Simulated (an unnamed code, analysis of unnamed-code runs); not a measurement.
**NaS (P6_3/mmc), V_Na hop (4.5 Å): barriers by charge state**

Aim: compare the barrier of one jump in NaS (P6_3/mmc) across charge states. The case: V_Na hop (4.5 Å), in a cell of 32 host atoms with 1 Na taken out.

Main program and level: analysis of the unnamed code runs 0.2.0; migration barriers of one hop by charge state from climbing-image bands, PBEsol; no image-charge correction, which largely cancels along a path.

**1. The structure**

The cell holds 31 atoms: 15 Na and 16 S. Cell: a = 8.918 Å, b = 8.918 Å, c = 10.065 Å, α = 90.0°, β = 90.0°, γ = 120.0°. It derives from NaS (space group P6_3/mmc). Nearest the centre at fractional (0.750, 0.500, 0.500): S30 at 1.93 Å, S21 at 1.93 Å, Na10 at 2.23 Å, Na27 at 2.83 Å, Na19 at 2.83 Å, S13 at 3.70 Å, S7 at 3.70 Å, S23 at 3.70 Å.

As a file:

```xyz
31
Lattice="8.9176 0.0000 0.0000 -4.4588 7.7229 0.0000 0.0000 0.0000 10.0654" Properties=species:S:1:pos:R:3 pbc="T T T"
Na    0.0000    0.0000    0.0000
Na    0.0000    0.0000    5.0327
Na    0.0000    2.5743    2.5163
Na    2.2294    1.2872    7.5490
S     0.0000    2.5743    6.4674
S     2.2294    1.2872    1.4347
S     2.2294    1.2872    3.5980
S     0.0000    2.5743    8.6307
Na   -2.2294    3.8615    0.0000
Na   -2.2294    3.8615    5.0327
Na   -2.2294    6.4358    2.5163
Na    0.0000    5.1486    7.5490
S    -2.2294    6.4358    6.4674
S     0.0000    5.1486    1.4347
S     0.0000    5.1486    3.5980
S    -2.2294    6.4358    8.6307
Na    4.4588    0.0000    0.0000
Na    4.4588    0.0000    5.0327
Na    4.4588    2.5743    2.5163
Na    6.6882    1.2872    7.5490
S     4.4588    2.5743    6.4674
S     6.6882    1.2872    1.4347
S     6.6882    1.2872    3.5980
S     4.4588    2.5743    8.6307
Na    2.2294    3.8615    0.0000
Na    2.2294    6.4358    2.5163
Na    4.4588    5.1486    7.5490
S     2.2294    6.4358    6.4674
S     4.4588    5.1486    1.4347
S     4.4588    5.1486    3.5980
S     2.2294    6.4358    8.6307
```

The cell's shortest repeat is 8.9 Å.

**2. The bands**

Climbing-image bands with the unnamed code at one point at (¼, ¼, ¼), on 4 threads of Arm Neoverse V2, shared host:

```
charge  moment (μB)  images  iterations              energies along the band (eV)     time
    −1            0       5           9  0.00, 0.28, 0.94, 1.22, 0.94, 0.29, 0.00  4.9 min
     0            1       5          11  0.00, 0.26, 0.88, 1.17, 0.88, 0.25, 0.00   14 min
```

**3. Barriers and rates**

Arrhenius rates with an assumed prefactor of 1e13 per second. The hop rate by temperature:

```
temperature (K)  charge -1 (1/s)  charge +0, moment 1 (1/s)
            200          1.7e-18                    2.9e-17
            300           3.1e-8                     2.0e-7
            400          0.00416                     0.0169
            600              557                       1420
            800            2.0e5                      4.1e5
           1000            7.0e6                      1.2e7
```

**4. What came out**

- barrier at charge minus 1: 1.22 eV
- barrier at charge 0, 1 μB: 1.17 eV

In words: The barrier is lowest at charge 0 (1.17 eV) and highest at −1 (1.22 eV). No image-charge correction is applied. Keep in mind: one k-point off the zone centre stands for the whole zone; periodic copies of the defect are only 8.9 Å apart.

[Logs are printed without paths, hosts, clocks, repeated set-up lines and the standing remarks that a program may print on its own settings, such as how far it seeks lower states.]

[Hosts, paths, dates, database ids (printed as entryN), source tags and the programs' standing remarks are cut or masked in the printed files.]
